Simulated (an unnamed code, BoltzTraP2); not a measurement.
# ScHO2: band edges, effective masses and transport

How do electrons and holes move in ScHO2? Find the band edges, their curvature and the transport coefficients against doping.

Calculated with the unnamed code; DFT PBEsol+D3(BJ), scalar-relativistic, plane waves, PAW.

## 1. Starting point

Symmetry: R-3m, No. 166, trigonal system. The conventional cell has a = 3.233 Å, b = 3.233 Å, c = 13.593 Å, α = 90.00°, β = 90.00°, γ = 120.00°. Sc has 6 O at 2.14 Å nearest. H has 2 O at 1.22 Å nearest. Nearest to O lie 1 H at 1.22 Å and 3 Sc at 2.14 Å. Farther neighbours and most contacts between anions are not listed.

## 2. A first look on a coarse mesh

A coarse mesh with broad smearing shows cheaply whether there is a gap and how far the cell is from rest. The later settings follow from it.

File input.yaml:

```yaml
crystal:
  lattice:
    - [1.616589, 0.933338, 4.530924]
    - [-1.616589, 0.933338, 4.530924]
    - [0.0, -1.866676, 4.530924]
  atoms:
    - { symbol: Sc, position: [1.0, 0.0, 0.0] }
    - { symbol: H, position: [0.5, 0.5, 0.5] }
    - { symbol: O, position: [0.589701, 0.589701, 0.589701] }
    - { symbol: O, position: [0.410299, 0.410299, 0.410299] }
kpoints:
  mp_grid: { grid: [6, 6, 6] }
hamiltonian:
  xc: pbesol
  dispersion: d3bj
scf:
  occupations: { method: gaussian, width: 0.1 }
output:
  forces: true
  stress: true
  eigenvalues: true
```

On the command line:

```bash
> dft run input.yaml --threads 2 --pin off --max-ram 5120MiB --backend cpu --events-out ev --progress --plain --runs-dir out
```

Numbers of over 12 decimals in the logs are rounded to 6 here.

The program printed:

```text
basis.fft_grid_basis auto: the FFT boxes are laid along the combinations [[1, 0, -1], [0, 1, -1], [0, 0, 1]] of the cell's own vectors, 3.233, 3.233 and 4.900 Å long. The dense box has 24×24×36 points. Along the cell's own vectors, as sized, it would have 36×36×36, 2.25 times as many. Of the 12 symmetry operations that the crystal satisfies within crystal.symmetry.tolerance (time reversal apart; of a slab, those that [...]
Engine: dft, aarch64-unknown-linux-gnu
Pseudopotentials: kind: paw
Pseudopotential: Sc, paw, valence charge 11, recommended cutoff 420 eV (normal), Sc.paw
Pseudopotential: H, paw, valence charge 1, recommended cutoff 420 eV (normal), H.paw
Pseudopotential: O, paw, valence charge 6, recommended cutoff 420 eV (normal), O.paw
Functional definition: PBEsol
  exchange = pbesol_x
  correlation = pbesol_c
Crystal: 4 atoms, lattice volume = 41.018 Å³
Basis set: ecut = 420 eV, 831 PW (Γ), FFT grids on a1−a3, a2−a3, a3, exchange–correlation on 48×48×72 points (8 copies of the dense FFT grid, shifted against one another)
Bands: 16, of which v1, the nominal top of the filled ones, is band 12 counted from 1 (11 counted from 0)
Symmetry: 12 space group operations
Space group: R-3m (ITA 166), of the structure as read, at distance tolerance 3.4e-5 Å
k-points: 32 of 216
Non-local potential: Sc, projectors of the file, l = 0: 3, l = 1: 2, l = 2: 3, l = 3: 1
Non-local potential: H, projectors of the file, l = 0: 2, l = 1: 1
Non-local potential: O, projectors of the file, l = 0: 2, l = 1: 2, l = 2: 1
PAW form: soft (Blöchl's): semilocal exchange-correlation on the pseudo side does not see the compensation charge
PAW frozen core: Sc, regenerated for the run's functional, and the local potential with it (the file was generated under x = pbe(κ = 0.804, μ = 0.219515), c = pbe(β = 0.066725))
PAW frozen core: O, regenerated for the run's functional, and the local potential with it (the file was generated under x = pbe(κ = 0.804, μ = 0.219515), c = pbe(β = 0.066725))
PAW one-centre angular grid: Sc, 590 points (default); XC on 64 Gauss nodes
PAW one-centre angular grid: H, 110 points (default); XC on 64 Gauss nodes
PAW one-centre angular grid: O, 110 points (default); XC on 64 Gauss nodes
Initial density: superposition of atomic densities (neutral atoms: chi_scale 0, normalization atom), corrected by the library's trained network
Initial wavefunctions: pseudopotential atomic-orbital guess
Functional: x = pbesol(κ = 0.804, μ = 0.123457), c = pbesol(β = 0.046)
SCF iter   1: F=—  HF=-3254.733437 eV  |F-HF|=—  |Δ(HF+E_count)|=         —  Δρ=1.50e-2  dr2=8.18e-2  ethr=1.77e-3  ⟨swp⟩=4.2  Hψ=2282  notcnv=0
preconditioner: auto → none  [insulator: Δε(μ)=3.790 eV  Ē_g=16.782 eV  σ=0.100 eV  W_gap=1.00  n_scr=14 (ndim 8)  ℏωp=27.2 eV  f_vac=0.103  D(μ)=0.00/eV (n_scr^D=0)  ε∞_Penn≈3.6]
SCF iter   2: F=—  HF=-3254.726912 eV  |F-HF|=—  |Δ(HF+E_count)|=   6.53e-3  Δρ=1.18e-2  dr2=5.14e-2  ethr=3.41e-4  ⟨swp⟩=2.1  Hψ=1126  notcnv=0
SCF iter   3: F=—  HF=-3254.714254 eV  |F-HF|=—  |Δ(HF+E_count)|=   1.27e-2  Δρ=1.60e-3  dr2=7.31e-4  ethr=2.14e-4  ⟨swp⟩=2.0  Hψ=831  notcnv=0
SCF iter   4: F=—  HF=-3254.714327 eV  |F-HF|=—  |Δ(HF+E_count)|=   7.33e-5  Δρ=4.24e-4  dr2=3.48e-5  ethr=3.05e-6  ⟨swp⟩=2.6  Hψ=910  notcnv=0
SCF iter   5: F=—  HF=-3254.714352 eV  |F-HF|=—  |Δ(HF+E_count)|=   2.42e-5  Δρ=1.07e-4  dr2=1.81e-6  ethr=1.45e-7  ⟨swp⟩=2.2  Hψ=687  notcnv=0
SCF iter   6: F=-3254.714354 eV  HF=-3254.714354 eV  |F-HF|=6.15e-8  |Δ(HF+E_count)|=   2.58e-6  Δρ=1.58e-5  dr2=5.30e-8  ethr=4.17e-10  ⟨swp⟩=3.2  Hψ=2135  notcnv=0
SCF 1 converged in 6 iterations: F = -3254.714354 eV  dr2 = 5.30e-8
  greatest PAW one-centre occupation: 0.998 electrons in one spin orbital (limit 2), on the Sc atom at site 0 (counted from 0), in its partial waves of l = 0
SCF converged after 6 iterations
Free energy (F): -3254.714354 eV
Harris-Foulkes:  -3254.714354 eV  (|F-HF|=6.15e-8)
Internal energy: -3254.714354 eV  (E = F + TS)
E sigma→0 (E₀):  -3254.714354 eV
Fermi energy:    7.749122 eV
--- Per-component energies (eV) ---
  E_band       = -203.246361
  E_kinetic    = 625.477526
  E_local      = -1696.945479  (includes V_loc(G=0)·N_el)
  E_nonlocal   = 176.994826
  E_hartree    = 603.026222
  E_xc         = -259.641173
  E_vxc        = -329.380946  (∫ρ·V_xc dr)
  E_paw        = -1235.695366  (= ΣΔE_a)
  E_vpaw       = -185.451985  (= ΣTr[D̂ρ^β])
  E_aug_tail   = 0.004123  (compensation charges beyond the density's cutoff)
  E_ewald      = -1467.581991
  E_disp       = -0.552644  (pairwise vdW)
  E_core_change = 0.199601  (= ΣΔE_core)
  E_smearing   = -0.000000  (= −TS)
  E_closure    = 0.000000  (closes the sum)
  Σ components = -3254.714354   (vs F -3254.714354, Δ=0.00e0)
--- Forces (eV/Å), atoms counted from 1 ---
  atom   1  Sc     0.00000000    -0.00000000    -0.00000000
  atom   2  H     -0.00000000    -0.00000000     0.00000000
  atom   3  O     -0.00000000    -0.00000000     0.23583834
  atom   4  O      0.00000000     0.00000000    -0.23583834
  max |Σ_I F_I| component: 5.55e-17 eV/Å
--- Stress (GPa, compression-positive) ---
       -7.612531       0.000000       0.000000
        0.000000      -7.612531      -0.000000
        0.000000      -0.000000      -7.618260
  P = ⅓ Tr σ = -7.6144 GPa (-76.144 kbar)
--- Band table (eV; the first three rows and the last of 32) ---
  k-point 0: bands = [... 8 lower, 3.5507, 5.2318, 5.2318, 5.6518, 10.4022, 10.5669, 10.5669, 11.7890]
  k-point 1: bands = [... 8 lower, 3.6834, 4.3514, 5.0345, 5.7307, 10.3728, 10.7435, 10.9222, 12.6333]
  k-point 2: bands = [... 8 lower, 3.7827, 3.8413, 4.9073, 5.3892, 10.1793, 11.1165, 11.4950, 13.1816]
  k-point 31: bands = [... 8 lower, 3.2773, 3.2773, 5.6810, 5.6810, 10.5959, 10.5959, 11.4014, 12.8732]
```

It took 0.84 s on 2 threads of Arm Neoverse V1, shared host; peak memory 0.3 GiB.

Numbers from this step:

* free energy: -3254.7144 eV
* pressure: -7.614 GPa
* energy per atom: -813.6786 eV
* volume per atom: 10.25 Å³
* VBM k: 0, 0.1667, -0.1667
* CBM k: 0, -0.5, -0.5
* gap on the ground-state mesh: 3.987 eV
* direct gap on the ground-state mesh: 4.359 eV

Force by atom:

```csv
atom,x (eV/Å),y (eV/Å),z (eV/Å),size
Sc1,0.000,0.000,0.000,0.000
H2,0.000,0.000,0.000,0.000
O3,0.000,0.000,0.236,0.236
O4,0.000,0.000,-0.236,0.236
```

The cell starts stretched (-7.6 GPa), and the mesh shows a gap of 3.99 eV.

## 3. Relaxation

Band edges move by tens of meV for each per cent of volume, so cell and ions are relaxed before anything is read from the bands.

input.yaml, the sections that differ from step 2:

```yaml
kpoints:
  mp_grid: { grid: [9, 9, 9] }
scf:
  occupations: { method: gaussian, width: 0.02 }
output:
  forces: true
  stress: true
  eigenvalues: true
  write_density: true
  write_potential: true
  elf: true
  volumetric_format: npy
relax:
  adjacent_minimum: "off"
  f_tol: 0.005
  max_steps: 80
  cell: { stress_tol: 0.05 }
# crystal, hamiltonian: as in step 2
```

The program printed:

```text
[...]
Crystal: 4 atoms, lattice volume = 41.018 Å³
Basis set: ecut = 420 eV, 831 PW (Γ), FFT grids on a1−a2, a2, −a2+a3, exchange–correlation on 48×72×48 points (8 copies of the dense FFT grid, shifted against one another)
Bands: 16, of which v1, the nominal top of the filled ones, is band 12 counted from 1 (11 counted from 0)
Symmetry: 12 space group operations
[...]
k-points: 85 of 729
[...]
SCF iter   1: F=—  HF=-3254.733453 eV  |F-HF|=—  |Δ(HF+E_count)|=         —  Δρ=1.50e-2  dr2=8.19e-2  ethr=1.77e-3  ⟨swp⟩=5.0  Hψ=6016  notcnv=0
[...]
SCF iter   6: F=-3254.714393 eV  HF=-3254.714393 eV  |F-HF|=5.78e-8  |Δ(HF+E_count)|=   2.74e-6  Δρ=1.61e-5  dr2=5.72e-8  ethr=4.17e-10  ⟨swp⟩=6.3  Hψ=8303  notcnv=0
SCF 1 converged in 6 iterations: F = -3254.714393 eV  dr2 = 5.72e-8
[...]
relax step   1: F+E_penalty+E_count = -3254.71439278 eV  Δ(F+E_penalty+E_count) = +0.000e0 eV  max|allowed force component| = 2.355e-1 eV/Å  Δτ_max = 0.0000 Å  P = -7.618 GPa  Ω = 41.018 Å³  (6 SCF iters, dr2 threshold 1.00e-7 eV, accepted)
Crystal: 4 atoms, lattice volume = 39.394 Å³
Basis set: ecut = 420 eV, 765 PW (Γ), FFT grids on a1−a2, a2, −a2+a3, exchange–correlation on 48×72×48 points (8 copies of the dense FFT grid, shifted against one another)
[...]
iter 1 solved again at ethr=6.13e-5 eV; its pass at ethr=3.10e-3 eV (dr2=1.47e-2 eV) is discarded
[...]
SCF iter   6: F=-3254.767086 eV  HF=-3254.767086 eV  |F-HF|=5.18e-8  |Δ(HF+E_count)|=   1.89e-7  Δρ=1.35e-5  dr2=3.51e-8  ethr=1.67e-9  ⟨swp⟩=9.6  Hψ=9349  notcnv=0
SCF 2 converged in 6 iterations: F = -3254.767086 eV  dr2 = 3.51e-8
relax step   2: F+E_penalty+E_count = -3254.76708602 eV  Δ(F+E_penalty+E_count) = -5.269e-2 eV  max|allowed force component| = 1.751e-2 eV/Å  Δτ_max = 0.0030 Å  P = -1.210 GPa  Ω = 39.394 Å³  energy of the carried Pulay correction = +6.552e-3 eV  (6 SCF iters, dr2 threshold 4.00e-7 eV, accepted)
Crystal: 4 atoms, lattice volume = 39.126 Å³
Basis set: ecut = 420 eV, 753 PW (Γ), FFT grids on a1−a2, a2, −a2+a3, exchange–correlation on 48×72×48 points (8 copies of the dense FFT grid, shifted against one another)
[...]
SCF iter   5: F=-3254.769322 eV  HF=-3254.769322 eV  |F-HF|=8.74e-8  |Δ(HF+E_count)|=   4.80e-7  Δρ=2.38e-5  dr2=2.60e-7  ethr=1.67e-9  ⟨swp⟩=9.2  Hψ=9432  notcnv=0
SCF 3 converged in 5 iterations: F = -3254.769322 eV  dr2 = 2.60e-7
relax step   3: F+E_penalty+E_count = -3254.76932181 eV  Δ(F+E_penalty+E_count) = -2.236e-3 eV  max|allowed force component| = 2.824e-2 eV/Å  Δτ_max = 0.0011 Å  P = +0.066 GPa  Ω = 39.126 Å³  energy of the carried Pulay correction = +7.657e-3 eV  (5 SCF iters, dr2 threshold 4.00e-7 eV, accepted)
[...]
relax step   4: F+E_penalty+E_count = -3254.76935512 eV  Δ(F+E_penalty+E_count) = -3.331e-5 eV  max|allowed force component| = 2.087e-3 eV/Å  Δτ_max = 0.0013 Å  P = +0.019 GPa  Ω = 39.126 Å³  energy of the carried Pulay correction = +7.656e-3 eV  (5 SCF iters, dr2 threshold 4.98e-8 eV, accepted)
[...]
relax step   5: F+E_penalty+E_count = -3254.76331176 eV  Δ(F+E_penalty+E_count) = +6.043e-3 eV  max|allowed force component| = 2.879e-3 eV/Å  Δτ_max = 0.0000 Å  P = -0.254 GPa  Ω = 39.126 Å³  stress off target by 3.26e-1 GPa  SCF on the basis re-selected at this cell (its energy is not comparable with the rows above)  (6 SCF iters)
[...]
relax step   6: F+E_penalty+E_count = -3254.76358625 eV  Δ(F+E_penalty+E_count) = -2.745e-4 eV  max|allowed force component| = 5.403e-4 eV/Å  Δτ_max = 0.0001 Å  P = +0.007 GPa  Ω = 39.070 Å³  energy of the carried Pulay correction = +2.289e-4 eV  (4 SCF iters, dr2 threshold 2.65e-7 eV, accepted)
[...]
SCF iter   5: F=-3254.763345 eV  HF=-3254.763345 eV  |F-HF|=3.37e-11  |Δ(HF+E_count)|=  4.81e-10  Δρ=2.66e-7  dr2=1.51e-11  ethr=1.00e-12  ⟨swp⟩=4.6  Hψ=6466  notcnv=0
SCF 7 converged in 5 iterations: F = -3254.763345 eV  dr2 = 1.51e-11
relax step   7: F+E_penalty+E_count = -3254.76334475 eV  Δ(F+E_penalty+E_count) = +2.415e-4 eV  max|allowed force component| = 6.484e-4 eV/Å  Δτ_max = 0.0000 Å  P = +0.002 GPa  Ω = 39.070 Å³  stress off target by 4.71e-3 GPa  SCF on the basis re-selected at this cell (its energy is not comparable with the rows above)  (5 SCF iters)
[...]
SCF converged after 5 iterations
Free energy (F): -3254.763345 eV
[...]
Internal energy: -3254.763345 eV  (E = F + TS)
E sigma→0 (E₀):  -3254.763345 eV
Fermi energy:    8.402147 eV
[...]
--- Forces (eV/Å), atoms counted from 1 ---
  atom   1  Sc     0.00000000     0.00000000    -0.00000000
  atom   2  H      0.00000000     0.00000000     0.00000000
  atom   3  O     -0.00000000     0.00000000    -0.00064836
  atom   4  O      0.00000000    -0.00000000     0.00064836
  max |Σ_I F_I| component: 1.85e-17 eV/Å
--- Stress (GPa, compression-positive) ---
        0.004707       0.000000       0.000000
        0.000000       0.004707       0.000000
        0.000000       0.000000      -0.004336
  P = ⅓ Tr σ = 0.0017 GPa (0.017 kbar)
--- Band table (eV; the first three rows and the last of 85) ---
  k-point 0: bands = [... 8 lower, 3.9531, 5.7638, 5.7638, 6.1785, 11.1449, 11.3209, 11.3209, 12.6692]
  k-point 1: bands = [... 8 lower, 4.0251, 5.2930, 5.6560, 6.2431, 11.1744, 11.3897, 11.5087, 13.0692]
  k-point 2: bands = [... 8 lower, 4.1663, 4.4013, 5.4683, 6.2460, 11.0297, 11.6505, 11.9338, 13.9374]
  k-point 84: bands = [... 8 lower, 3.7476, 3.9224, 5.9018, 6.1043, 11.2606, 11.5297, 12.2331, 13.1765]
--- Relaxed structure (5 steps of the walk, 5 accepted, 2 SCFs on fresh bases) ---
  F+E_penalty+E_count = -3254.76334475 eV   max|allowed force component| = 6.484e-4 eV/Å   (the final SCF, on the basis selected at the relaxed cell)
  cell:  # Å, volume = 39.0700 Å³
    - [1.588757, 0.917269, 4.468251]
    - [-1.588757, 0.917269, 4.468251]
    - [0, -1.834538, 4.468251]
  atoms:
    - { symbol: Sc, position: [1.0, 5.551115123125783e-17, 5.551115123125783e-17] }
    - { symbol: H, position: [0.500000, 0.500000, 0.500000] }
    - { symbol: O, position: [0.589908, 0.589908, 0.589908] }
    - { symbol: O, position: [0.410092, 0.410092, 0.410092] }
```

Wall time 15 s (2 threads); peak memory 0.37 GiB.

The steps of the relaxation:

```csv
step,energy less that of the first step (eV),largest force component (eV/Å),pressure (GPa),volume (Å³)
1,0.0000,0.2355,-7.62,41.02
2,-0.0527,0.0175,-1.21,39.39
3,-0.0549,0.0282,0.07,39.13
4,-0.0550,0.0021,0.02,39.13
5*,-0.0489,0.0029,-0.25,39.13
6,-0.0492,0.0005,0.01,39.07
7*,-0.0490,0.0006,0.00,39.07
```

Relaxation steps marked * repeat the geometry before them on a plane-wave basis chosen anew for their cell, so energy and pressure can jump there.

Forces are held to the 12 operations that the run works with; a distortion that breaks them can't arise in this run.

```csv
"conventional cell, symmetrised",before,after,change
a (Å),3.233,3.178,-1.7 %
b (Å),3.233,3.178,-1.7 %
c (Å),13.593,13.405,-1.4 %
volume (Å³/atom),10.25,9.77,-4.7 %
```

The relaxed structure:

```xyz
4
Lattice="1.5888 0.9173 4.4683 -1.5888 0.9173 4.4683 0.0000 -1.8345 4.4683" Properties=species:S:1:pos:R:3 pbc="T T T"
Sc    1.5888    0.9173    4.4683
H     0.0000    0.0000    6.7024
O     0.0000    0.0000    7.9076
O     0.0000    0.0000    5.4972
```

This step gave:

```yaml
free_energy: -3254.7633 eV
pressure: 0.001692 GPa
energy_per_atom: -813.6908 eV
volume_per_atom: 9.767 Å³
vbm_k: 0, 0.1111, -0.1111
cbm_k: 0, 0.4444, 0.4444
gap_on_the_ground_state_mesh: 4.090 eV
direct_gap_on_the_ground_state_mesh: 4.534 eV
```

Valence density in the ac plane of the conventional cell at fractional y = 0.000, with atoms of Sc and H and O within 0.2 Å of it. It is the smooth field of the valence electrons, not physical close to the nuclei.

Ten steps, logarithmic in the rise over the least value, from '_' (0.0 e/Å³) to '@' (6.7 e/Å³), each cell a mean:
```
@@@@%%**==----------==**%%@@
++====------====--------==++
____....::::------::::....__
__________..........________
________....::::::....______
____....::----------::..____
......::----======--::......
::::::::::--======--::::::::
##**++==--------------==++**
@@@@%%**==::::..::--==**%%@@
%%%%**++--....__..::--++##%%
**++==::..________..::--==++
****==--::..______..::--++**
@@@@##++--::......::==**%%@@
@@@@##++==::::::::--==**%%@@
++++==------====--------==++
......::::--======--::::....
____..::::--======--::....__
______..::::------::....____
__________..........________
________......::......______
......::::----------::......
##**++==------==------==****
@@@@%%**==--::::::--++##@@@@
```
Columns run along a (3.2 Å), rows up along c (13.4 Å), edges of the conventional cell, whose origin can differ from the input's. Atoms in or near the plane, at fractional coordinates: Sc at (0.00, 0.00), H at (0.00, 0.50), O at (0.00, 0.59), O at (0.00, 0.41).

Electrostatic potential energy in the ac plane of the conventional cell at fractional y = 0.000, with atoms of Sc and H and O within 0.2 Å of it. With pseudopotentials it is smooth inside the atoms' cores, unlike the true potential.

Values in eV, 24 rows by 14 columns, each cell a mean:
```
-40 -38 -28 -12  -1   6   8   9   8   4  -4 -16 -32 -38
 -8  -6  -1   4   7   9  10  10  10   8   6   2  -3  -6
  8   9  10  10  11  11  11  11  11  11  11  10   9   9
 12  12  12  12  12  12  12  12  12  12  12  12  12  12
 12  12  12  12  12  12  11  11  11  12  12  12  12  12
 12  12  12  12  11  10  10  10  10  10  11  12  12  12
 11  11  10   9   8   6   5   5   5   7   8  10  10  11
 10  10   8   7   4   0  -3  -4  -2   1   5   7   9  10
 -8  -4   3   7   5   1  -1  -2  -1   3   6   6   1  -6
-41 -36 -22   0   9   8   7   7   8   8   8  -6 -28 -38
-27 -21  -7   7  11  11  11  11  11  11  11   4 -12 -23
-29 -15   4  10  11  12  12  12  12  12  11   9   0 -21
-20  -9   5  10  11  12  12  12  12  12  11   9   2 -13
-36 -31 -15   4  10  11  10  10  11  11  10  -1 -22 -33
-36 -31 -16   2   8   6   5   5   5   7   8  -2 -23 -33
  3   5   7   7   4   0  -3  -4  -3   1   5   7   7   4
 10  10   9   7   5   2  -1  -2   0   3   6   8   9  10
 11  11  11  10   9   8   7   7   7   8   9  10  11  11
 12  12  12  12  12  11  11  10  11  11  12  12  12  12
 12  12  12  12  12  12  12  11  11  12  12  12  12  12
 11  11  12  12  12  12  12  12  12  12  12  12  11  11
  6   6   8   9  10  11  11  11  11  11  10   9   7   6
-19 -15  -8   0   5   8   9  10   9   7   4  -2 -10 -17
-42 -41 -35 -16  -3   5   8   9   8   3  -6 -21 -39 -42
```
Columns run along a (3.2 Å; values clipped at the 3rd and 97th percentile), rows up along c (13.4 Å), edges of the conventional cell, whose origin can differ from the input's. Atoms in or near the plane, at fractional coordinates: Sc at (0.00, 0.00), H at (0.00, 0.50), O at (0.00, 0.59), O at (0.00, 0.41).

ELF in the ac plane of the conventional cell at fractional y = 0.000, with atoms of Sc and H and O within 0.2 Å of it. It is the smooth field of the valence electrons, not physical close to the nuclei.

Ten even steps from '_' (0.01) to '@' (0.79), each cell a mean:
```
**####++::::------..--**%%##
==--::..--**##%%##++::..::--
______..--++******++--..____
__________..........________
________..::::--::::..______
____..::==**######++==::____
______..--========--::..____
--::........::::::..__..::--
@@%%##++::..........--**%%%%
**%%@@@@##--____..==%%@@@@##
%%@@@@%%**--..__..==##%%@@@@
@@%%++--..________..::==**%%
@@@@##==::..______..--++##@@
##%%@@@@##--..__..==%%@@@@%%
##%%@@@@**::____..--**@@@@%%
%%##++--......::......==**##
......__....::::::....__....
____..::==++****++++--..____
______::--++******++--..____
__________..........________
________..::::::::::..______
______::==**######++--..____
**++==::::++####**==::::==**
--**%%**::..::::....--####++
```
Columns run along a (3.2 Å), rows up along c (13.4 Å), edges of the conventional cell, whose origin can differ from the input's. Atoms in or near the plane, at fractional coordinates: Sc at (0.00, 0.00), H at (0.00, 0.50), O at (0.00, 0.59), O at (0.00, 0.41).

[end of part 1 of 3]

[Launcher and loader lines and one remark on files are left out of these logs.]

[Logs are printed without paths, hosts, clocks, repeated set-up lines and the standing remarks that a program may print on its own settings, such as how far it seeks lower states.]

[Hosts, paths, dates, database ids (printed as entryN), source tags and the programs' standing remarks are cut or masked in the printed files.]
